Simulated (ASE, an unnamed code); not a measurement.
**Void in CaCrP2O7 (66 atoms): geometry optimisation**

Aim: bring void in CaCrP2O7 (66 atoms) to a nearby minimum of the energy and see what moves.

Calculated with the unnamed code; Kohn-Sham DFT, revPBE, PAW (set soft_2), plane waves.

This is a report of a sequence of runs, with most program output left out.

## Step 1: Starting point

The cell holds 66 atoms: 6 Ca, 6 Cr, 12 P and 42 O. Its edges and angles: a = 12.624 Å, b = 12.998 Å, c = 6.916 Å, α = 83.1°, β = 88.4°, γ = 67.7°. It derives from CaCrP2O7 (P-1, COD entry), repeated 2×2×1. P-1 (COD entry) CaCrP2O7 (cell 6.312, 6.499, 6.916, 83.12, 88.37, 67.72), 2 x 2 x 1 conventional cells, the 2 Ca, 2 Cr, 4 P, 14 O nearest the centre removed; not relaxed, displaced by a Gaussian of 0.02 Å. Nearest the centre at fractional (0.524, 0.508, 0.525): O26 at 4.00 Å, O46 at 4.04 Å, O28 at 4.11 Å, O42 at 4.28 Å, O13 at 4.28 Å, O66 at 4.34 Å, P40 at 4.35 Å, O49 at 4.40 Å.

Before any run, some limits are plain. Without a Hubbard term or exact exchange, open shells on Cr are likely too delocalised.

## Step 2: Single point at the start

A single point comes first, to see the forces before anything moves.

input.yaml reads:

```yaml
crystal:
  lattice:
    - [12.624, 0.0, 0.0]
    - [4.92797, 12.0276, 0.0]
    - [0.19673, 0.81471, 6.86503]
  atoms:
    - { symbol: Ca, position: [0.35787, 0.13267, 0.3863] }
    - { symbol: Ca, position: [0.13976, 0.37086, 0.61633] }
    - { symbol: Cr, position: [0.13496, 0.05518, 0.15401], spin: 3.0 }
    - { symbol: P, position: [0.41337, 0.17892, 0.88415] }
    - { symbol: P, position: [0.08835, 0.32519, 0.11461] }
    - { symbol: P, position: [0.1174, 0.11056, 0.63114] }
    - { symbol: O, position: [0.37547, 0.10128, 0.77968] }
    - { symbol: O, position: [0.12388, 0.39882, 0.21985] }
[... 54 atom lines left out ...]
    - { symbol: O, position: [0.80775, 0.98834, 0.23405] }
    - { symbol: O, position: [0.93593, 0.93119, 0.51613] }
    - { symbol: O, position: [0.83287, 0.79135, 0.87574] }
    - { symbol: O, position: [0.66941, 0.70212, 0.12704] }
magnetization:
  spin_polarized: true
kpoints:
  mp_grid: { grid: [1, 1, 2] }
hamiltonian:
  xc: revpbe
scf:
  occupations: { method: fermi_dirac, width: 0.025 }
output:
  forces: true
  stress: true
  populations: true
  dos:
    method: { smearing: { sigma: 0.08 } }
    de: 0.1
    projected: { site_lists: { Ca: [Ca], Cr: [Cr], O: [O], P: [P] } }
  eigenvalues: true
```

The run is started by

```sh
dft run input.yaml --threads 8 --pin off --max-ram 15872MiB --backend cpu --events-out ev --progress --plain --runs-dir out
```

Run time: 2.7 min. Hardware: 8 threads of Arm Neoverse V1, shared host; peak memory 5.2 GiB.

Numbers from this run:

| Property | Result |
| --- | --- |
| free energy | -64215.8258 eV |
| free energy per atom | -972.9671 eV/atom |
| SCF cycles | 63 |
| pressure | 4.72 GPa |
| r.m.s. force component | 1.52 eV/Å |
| longest force | 6.543 eV/Å |
| Fermi energy | 4.557 eV |
| levels partly filled by over 2 per cent | 11 |
| total moment | 18 μB |
| absolute moment | 27.36 μB |
| spilling of the projection | 0.01401 |

The r.m.s. force component of 1.5 eV/Å and the pressure of 4.7 GPa set the starting point.

Neighbours are counted within 2.02 Å (O-P), 3.08 Å (O-Ca), 2.27 Å (O-Cr), cutoffs set anew for this text.

Length of the force by element and coordination:

```csv
element,coordination,atoms,mean length of the force (eV/Å),spread,least,most
Ca,all,6,1.26,0.359,0.739,1.71
Ca,6,1,0.739,0,0.739,0.739
Ca,7,3,1.33,0.291,0.962,1.67
Ca,8,2,1.40,0.308,1.10,1.71
Cr,all,6,1.38,1.02,0.565,3.04
Cr,3,2,0.572,0.0064,0.565,0.578
Cr,4,4,1.78,1.03,0.742,3.04
O,all,42,2.12,1.33,0.414,6.54
O,2,16,1.63,0.938,0.480,3.60
O,3,26,2.42,1.44,0.414,6.54
P,all,12,3.57,1.08,2.35,5.73
P,3,3,4.27,0.705,3.61,5.25
P,4,9,3.33,1.09,2.35,5.73
```

## Step 3: Relaxation

The atoms are relaxed in the fixed cell, aiming at the force tolerance of the input.

input.yaml, the sections that differ from step 2:

```yaml
output:
  forces: true
relax:
  f_tol: 0.03
  max_steps: 104
# crystal, magnetization, kpoints, hamiltonian, scf: as in step 2
```

Wall time 22 min (8 threads); peak memory 5.3 GiB; 2.7 h of CPU time.

Relaxation path (22 of 31):

```csv
step,energy less that of the first step (eV),largest force component (eV/Å)
1,0.0000,6.2186
2,-4.6305,3.4578
4,-9.5548,1.2963
5,-10.2472,0.9972
7,-11.0072,0.5930
8,-11.2105,0.3664
10,-11.4611,0.4380
11,-11.5991,0.3323
12,-11.7459,0.3198
14,-12.4992,1.0466
15,-12.7360,1.6255
17,-12.9520,0.2709
18,-12.9218,0.5725
20,-13.0380,0.2347
21,-12.9648,0.3941
22,-13.0633,0.0976
24,-13.0707,0.0887
25,-13.0758,0.0747
27,-13.0803,0.0736
28,-13.0818,0.0489
30,-13.0828,0.0341
31,-13.0832,0.0255
```

Relaxation steps 18, 21, 29 were tried and not accepted.

The atoms that moved most (Å):

```csv
atom,dx,dy,dz,length
Ca1,-0.099,1.304,-1.188,1.767
O13,-0.100,1.198,-0.951,1.533
O48,-1.156,0.394,-0.071,1.224
P40,-0.873,0.118,-0.207,0.905
O7,0.681,-0.534,0.183,0.885
O15,0.616,-0.348,0.117,0.717
O46,-0.266,-0.215,-0.614,0.702
O14,0.452,0.350,0.380,0.687
```

The relaxation changed the energy by -198 meV/atom, and atoms moved by 0.53 Å r.m.s., 1.8 Å at most.

## Step 4: Structure statistics after relaxation

Bonds before and after, by the cutoffs listed below:

```csv
pair,bonds before,bonds after,mean before (Å),mean after (Å),spread before (Å),spread after (Å)
O-P,45,45,1.537,1.585,0.050,0.063
```

Density 2.54 g/cm³, 15.79 Å³ an atom.

Pair distribution functions g(r), in bins of 0.2 Å:

```csv
r (Å),total,O-O,O-P,O-Ca,O-Cr,P-P,P-Ca
1.50,2.31,0.00,9.95,0.00,0.00,0.00,0.00
1.70,1.21,0.00,4.63,0.00,1.18,0.00,0.00
1.90,0.41,0.00,0.23,0.00,3.05,0.00,0.00
2.10,0.79,0.00,0.00,0.35,6.46,0.00,0.00
2.30,0.46,0.00,0.00,3.34,0.62,0.00,0.00
2.50,2.24,4.22,0.00,3.50,1.11,0.00,0.00
2.70,0.68,1.17,0.00,1.56,0.21,0.00,0.00
2.90,0.79,1.40,0.00,0.80,0.39,1.30,1.32
3.10,1.17,1.63,0.59,0.50,0.00,2.50,3.05
3.30,1.10,1.20,0.99,0.47,0.30,0.00,1.04
3.50,1.44,1.04,1.94,0.80,1.35,0.45,4.68
3.70,1.15,0.79,1.62,0.96,1.08,0.00,2.07
3.90,0.89,0.43,1.25,1.29,0.65,1.49,2.29
4.10,1.06,0.70,1.66,1.45,1.05,1.33,1.03
4.30,1.12,0.74,1.43,1.52,1.77,1.85,0.63
4.50,1.11,0.93,0.90,1.30,2.45,1.70,0.28
4.70,1.04,1.32,0.59,0.97,1.27,0.25,1.03
4.90,0.98,1.41,0.42,1.09,0.62,0.71,0.49
5.10,1.02,1.20,0.75,1.20,1.02,0.66,0.68
5.30,0.98,1.14,0.96,1.00,0.77,0.42,0.21
5.50,0.99,1.10,1.11,0.82,0.44,0.58,0.77
5.70,0.83,0.74,1.09,1.02,0.61,1.58,0.53
5.90,1.03,1.05,1.20,0.85,0.85,1.64,1.33
6.10,0.83,0.76,1.04,0.80,0.70,0.61,1.08
6.30,1.04,1.02,1.35,0.63,0.75,1.74,1.46
6.50,1.16,0.96,1.29,0.54,1.71,1.64,1.64
6.70,1.02,0.94,1.00,1.13,1.14,1.03,0.90
6.90,1.12,1.14,0.90,1.04,1.11,2.29,0.48
```

Bonds by pair of elements; cutoffs follow the first minimum of g(r), held within bounds set by covalent radii, and pairs that aren't listed don't count as bonded (cutoffs were set anew for this text, so counts can differ from the run's own analysis):

```csv
pair A-B,cutoff (Å),bonds,mean length (Å),spread (Å),shortest (Å),B about A,A about B
O-P,2.23,45,1.58,0.063,1.50,1.07,3.75
O-Ca,2.83,34,2.49,0.174,2.19,0.81,5.67
O-Cr,2.33,28,2.03,0.145,1.65,0.667,4.67
```

The cutoffs for O-Ca and O-Cr fall short of the minimum of g(r), so counts run low and odd coordinations can be artefacts.

How many atoms have how many bonded neighbours:

```csv
element,mean,2,3,4,5,6,7
Ca,5.67,0,0,0,3,2,1
Cr,4.67,0,0,2,4,0,0
O,2.55,21,19,2,0,0,0
P,3.75,0,3,9,0,0,0
```

Bond angles, per cent of each kind in bins of 5°:

```csv
angle (°),O-Ca-O,O-P-O,O-Cr-O,Ca-O-P,Cr-O-P
55–60,1.2,0.0,0.0,0.0,0.0
60–65,11.1,0.0,0.0,0.0,0.0
65–70,8.6,0.0,0.0,0.0,0.0
70–75,6.2,0.0,0.0,0.0,0.0
75–80,1.2,0.0,5.8,0.0,0.0
80–85,4.9,0.0,9.6,3.2,0.0
85–90,7.4,0.0,21.2,3.2,0.0
90–95,6.2,0.0,17.3,3.2,0.0
95–100,4.9,6.3,13.5,16.1,0.0
100–105,7.4,17.5,7.7,3.2,0.0
105–110,2.5,39.7,3.9,3.2,0.0
110–115,2.5,30.2,1.9,6.5,0.0
115–120,7.4,6.3,0.0,16.1,4.0
120–125,2.5,0.0,0.0,16.1,16.0
125–130,3.7,0.0,0.0,3.2,28.0
130–135,3.7,0.0,0.0,9.7,28.0
135–140,4.9,0.0,0.0,6.5,12.0
140–145,3.7,0.0,0.0,3.2,0.0
145–150,2.5,0.0,0.0,6.5,4.0
150–155,2.5,0.0,1.9,0.0,4.0
155–160,1.2,0.0,1.9,0.0,4.0
160–165,3.7,0.0,0.0,0.0,0.0
165–170,0.0,0.0,5.8,0.0,0.0
170–175,0.0,0.0,7.7,0.0,0.0
175–180,0.0,0.0,1.9,0.0,0.0
```

Bond angles (no mean is given where the spread exceeds 20°):

```csv
angle,count,mean (°),spread (°)
O-Ca-O,81,-,-
O-P-O,63,108,4.9
O-Cr-O,52,-,-
Ca-O-P,31,117,17.1
Cr-O-P,25,132,9.5
```

Oxygen atoms by the number of network formers (Si, P, Ge, B, Al, As, Ga) bound to them:

```csv
network formers bound to O,O atoms,per cent
0,3,7.1
1,33,78.6
2,6,14.3
```

Network units: each former by its oxygen neighbours and how many of them bridge to another former:

```csv
former,O neighbours,bridging O,atoms
P,3,1,3
P,4,1,9
```

Bond length by coordination (bonds to H left out):

```csv
element,coordination,atoms,mean bond length (Å)
Ca,5,3,2.49
Ca,6,2,2.47
Ca,7,1,2.52
Cr,4,2,2.02
Cr,5,4,2.04
O,2,21,1.82
O,3,19,2.08
O,4,2,2.24
P,3,3,1.66
P,4,9,1.57
```

Rings of the network by King's shortest-path rule, up to 12 atoms, one path for each pair of neighbours; H, halogens, alkali and alkaline-earth atoms are left out, and the last column divides by all other atoms, bonded or not:

```csv
ring size (atoms),rings,per network atom
6,2,0.033
8,5,0.083
10,2,0.033
12,6,0.1
```

Counting bonds to P alone, not to Cr, 14 % of the oxygens join two of these atoms and 79 % one; 7 % join none. The commonest P unit has 4 oxygens, 1 of them shared with other formers (9 of 12 atoms). Rings of 12 atoms are the most common (40 % of those counted); sizes run from 6 to 12, where the search stops.

## Step 5: Single point at the relaxed geometry

One more single point at the end of the walk gives the fuller output and checks the residual forces.

input.yaml reads:

```yaml
crystal:
  lattice:
    - [12.624, 0.0, 0.0]
    - [4.92797, 12.0276, 0.0]
    - [0.19673, 0.81471, 6.86503]
  atoms:
    - { symbol: Ca, position: [0.30581, 0.2528, 0.2132] }
    - { symbol: Ca, position: [0.191, 0.36565, 0.62256] }
    - { symbol: Cr, position: [0.15296, 0.04053, 0.16442], spin: 3.0 }
    - { symbol: P, position: [0.4442, 0.1656, 0.86123] }
    [... 56 atom lines left out ...]
    - { symbol: O, position: [0.54252, 0.83615, 0.9307] }
    - { symbol: O, position: [0.80402, 0.81375, 0.44688] }
    - { symbol: O, position: [0.81236, 0.9578, 0.15995] }
    - { symbol: O, position: [0.89103, 0.95727, 0.49741] }
    - { symbol: O, position: [0.81848, 0.80363, 0.86637] }
    - { symbol: O, position: [0.69071, 0.71673, 0.1908] }
magnetization:
  spin_polarized: true
kpoints:
  mp_grid: { grid: [1, 1, 2] }
hamiltonian:
  xc: revpbe
scf:
  occupations: { method: fermi_dirac, width: 0.025 }
output:
  forces: true
  stress: true
  populations: true
  dos:
    method: { smearing: { sigma: 0.15 } }
    de: 0.1
    projected: { site_lists: { Ca: [Ca], Cr: [Cr], O: [O], P: [P] } }
  eigenvalues: true
  write_density: true
  write_potential: true
  volumetric_format: npy
  elf: true
```

The job ended after 84 s (8 threads; peak memory 4.9 GiB).

The program notes that the exchange-correlation potential is rough where the density is thin.

Numbers from this run:

- free energy: -64228.9090 eV
- free energy per atom: -973.1653 eV/atom
- SCF cycles: 29
- pressure: -1.247 GPa
- r.m.s. force component: 0.00656 eV/Å
- longest force: 0.02444 eV/Å
- Fermi energy: 4.993 eV
- levels partly filled by over 2 per cent: 7
- total moment: 18 μB
- absolute moment: 19.32 μB
- spilling of the projection: 0.01354

Löwdin charges by element (they lack the spilled electrons, 0.094 e an atom on average):

```csv
element,coordination,atoms,mean charge (e),spread,least,most
Ca,all,6,1.73,0.0233,1.69,1.77
Cr,all,6,1.32,0.0227,1.28,1.35
O,all,42,-0.832,0.0744,-0.952,-0.600
P,all,12,1.90,0.389,1.21,2.14
```

Magnetic moments by element:

```csv
element,coordination,atoms,mean moment (μB),spread,least,most
Ca,all,6,0.004,0.0024,3.0e-4,0.008
Cr,all,6,2.30,0.502,1.61,2.79
O,all,42,-0.0018,0.0139,-0.0509,0.0423
P,all,12,0.0033,0.001,0.0015,0.0044
```

States in the cell by windows of 1 eV, zero at the Fermi level; the larger projections on atomic orbitals stand beside the total:

```csv
from (eV),to (eV),total up,total down,O p,Cr d,P p
-10,-9,4.6,4.3,5.2,0.2,0.3
-9,-8,6.2,5.9,7.9,0.3,1.5
-8,-7,14.6,14.4,20.5,0.9,4.3
-7,-6,12.1,12.1,17.9,0.9,3.0
-6,-5,18.4,16.5,29.1,1.8,1.6
-5,-4,23.3,22.8,39.9,3.0,1.1
-4,-3,27.5,28.7,50.3,3.3,0.8
-3,-2,13.5,14.1,25.2,1.2,0.4
-2,-1,12.9,4.2,5.6,8.4,1.4
-1,0,7.8,0.0,2.3,4.9,0.1
0,1,7.3,0.0,1.8,4.8,0.1
1,2,3.9,9.5,2.2,10.0,0.2
2,3,0.9,19.3,2.0,16.3,0.4
3,4,5.5,5.9,1.2,1.0,2.7
4,5,15.3,14.5,1.6,0.3,2.5
```

Between -26 and -10 eV lie 132 more states.

The stored curve holds about 396 of the 456 electrons; the rest, give or take the few that broadening carries across the Fermi level, lie in deeper levels below its range.

The levels nearest the highest filled one (over half full), pooled over k-points and spins:

```csv
level less the highest filled one (eV),occupation
-0.366,1
-0.181,1
-0.171,1
-0.130,0.999
-0.121,0.999
0,0.847
0.0546,0.385
0.0665,0.28
0.0741,0.223
0.0774,0.201
0.127,0.033
0.128,0.033
```

Spin density in the ac plane at fractional y = 0.508, through the centre, with atoms of Cr and O within 0.45 Å of it.

Ten even steps from '0' (0.0 e/Å³) to '9' (2.2 e/Å³), each cell a mean:
```
000000000000000000000000000000000000
000000000000000000000000000001000000
000000000000000000000000000011000000
000000000000000000000000000001000000
000000000000000000000000000000000000
000000000000000000000000000000000000
000000000000000000000000000000000000
000000000000000000000000000000000000
000000000000000000000000000000000000
000000000000000000000000000000000000
000000000000000000000000000000000000
000000000000000000000000000000000000
000001100000000000000000000000000000
000036410000000000000000000000000000
000149820000000000000000000000000000
000037620000000000000000000000000000
000012100000000000000000000000000000
000000000000000000000000000000000000
000000000000000000000000000000000000
```
Columns run along a (12.6 Å), rows up along c (6.9 Å). Atoms in or near the plane, at fractional coordinates: Cr at (0.15, 0.21), O at (0.17, 0.82), O at (0.79, 0.14).

ELF in the ac plane at fractional y = 0.508, through the centre, with atoms of Cr and O within 0.45 Å of it. It is the smooth field of the valence electrons, not physical close to the nuclei.

Ten even steps from '0' (0.00) to '9' (0.87), each cell a mean:
```
000147874100000000000000011111100000
001589998510000000000000000123100000
002798799620000000000000000134201100
002796489620000000000000000024201100
001588888410000000000000000012111100
000246775200000000000000000000000000
012222332000000000000000001232100000
256653210000000000000000024677641000
479986310000000000000000025899974000
379998400000000000000000025899984000
157886201111000000000000013689962000
013442112442100000000000012345530000
000113213553200000000000011111100000
000268732443200000000000013432100000
001379952232100000000000146887520000
000268851111000000000001368999850000
000134310000000000000001379999950000
000010000000000000000001368999730000
000001110000000000000000135665200000
```
Columns run along a (12.6 Å), rows up along c (6.9 Å). Atoms in or near the plane, at fractional coordinates: Cr at (0.15, 0.21), O at (0.17, 0.82), O at (0.79, 0.14).

Mean Löwdin charges: Ca +1.73, Cr +1.32, O -0.83, P +1.90 e (they miss 1.4 % of the electrons, so they add up to more than the cell's charge). The cell holds a total moment of 18.0 μB; no search proves this magnetic order the lowest. Within 0.4 eV of the Fermi level the largest share is Cr d (66 % of the projected weight).

A closer look about the centre named in the set-up: 13 atoms, nearest first, numbered in the order of the input, with positions taken from that point.

```csv
atom,x,y,z,distance (Å),bonds,Löwdin charge (e),moment (μB)
P40,3.03,-1.49,-1.29,3.61,3,1.21,0.00
O48,3.66,-0.58,-0.14,3.71,2,-0.88,-0.01
O26,0.92,3.28,-1.65,3.79,2,-0.72,0.00
O42,-1.45,-3.43,1.27,3.93,2,-0.72,0.00
O28,-3.39,2.04,0.50,3.99,2,-0.92,0.00
O13,-3.60,-1.22,-1.44,4.06,3,-0.93,0.04
O46,3.18,-0.72,-2.66,4.21,2,-0.79,0.00
O66,3.07,2.24,-2.29,4.44,2,-0.91,0.00
P23,-0.10,4.35,-0.90,4.44,3,1.24,0.00
Cr37,3.80,-0.48,2.25,4.45,4,1.35,2.71
O49,2.98,-2.34,2.36,4.46,2,-0.79,-0.01
P39,-0.26,-4.43,0.59,4.47,3,1.23,0.00
O33,-0.85,4.02,2.22,4.67,2,-0.60,-0.05
```

The column of bonds counts only the pairs O-P within 2.23 Å, O-Ca within 2.83 Å, O-Cr within 2.33 Å; other neighbours, such as metal atoms beside each other in a compound, aren't counted, and periodic images can show an atom twice.

## Step 6: Results

- energy change in the relaxation: -198.2 meV/atom
- r.m.s. displacement: 0.533 Å
- largest displacement: 1.767 Å
- free energy per atom: -973.1653 eV/atom
- density: 2.543 g/cm³
- pressure: -1.247 GPa
- r.m.s. force component: 0.00656 eV/Å
- wall time of the 3 DFT runs: 26 min

What this shows: Relaxation lowers the energy by 198 meV/atom and moves atoms by 0.53 Å r.m.s.; the r.m.s. force component goes from 1.5 to 0.0066 eV/Å, the pressure goes from 4.7 to -1.2 GPa. From the first step to the last the energy fell by 13.083 eV, and the largest move was 1.77 Å (Ca1). The O-P bonds go from 1.537 Å (spread 0.050) to 1.585 Å (spread 0.063). Counting bonds to P alone, not to Cr, 14 % of the oxygens join two of these atoms and 79 % one; 7 % join none. 7 levels are partly filled, by over 2 % (on the run's k-points): at this level the cell shows no clear gap. Levels of broken or missing bonds inside a gap of the host would look the same. The cell holds a total moment of 18.0 μB; no search proves this magnetic order the lowest.

**Limits.** The run was spin polarised, started with 6 parallel moments, ending at 18.0 μB in the cell; that starting order needn't be the real material's, and it bears on forces, charges and levels.

[Logs are printed without paths, hosts, clocks, repeated set-up lines and the standing remarks that a program may print on its own settings, such as how far it seeks lower states.]

[Hosts, paths, dates, database ids (printed as entryN), source tags and the programs' standing remarks are cut or masked in the printed files.]
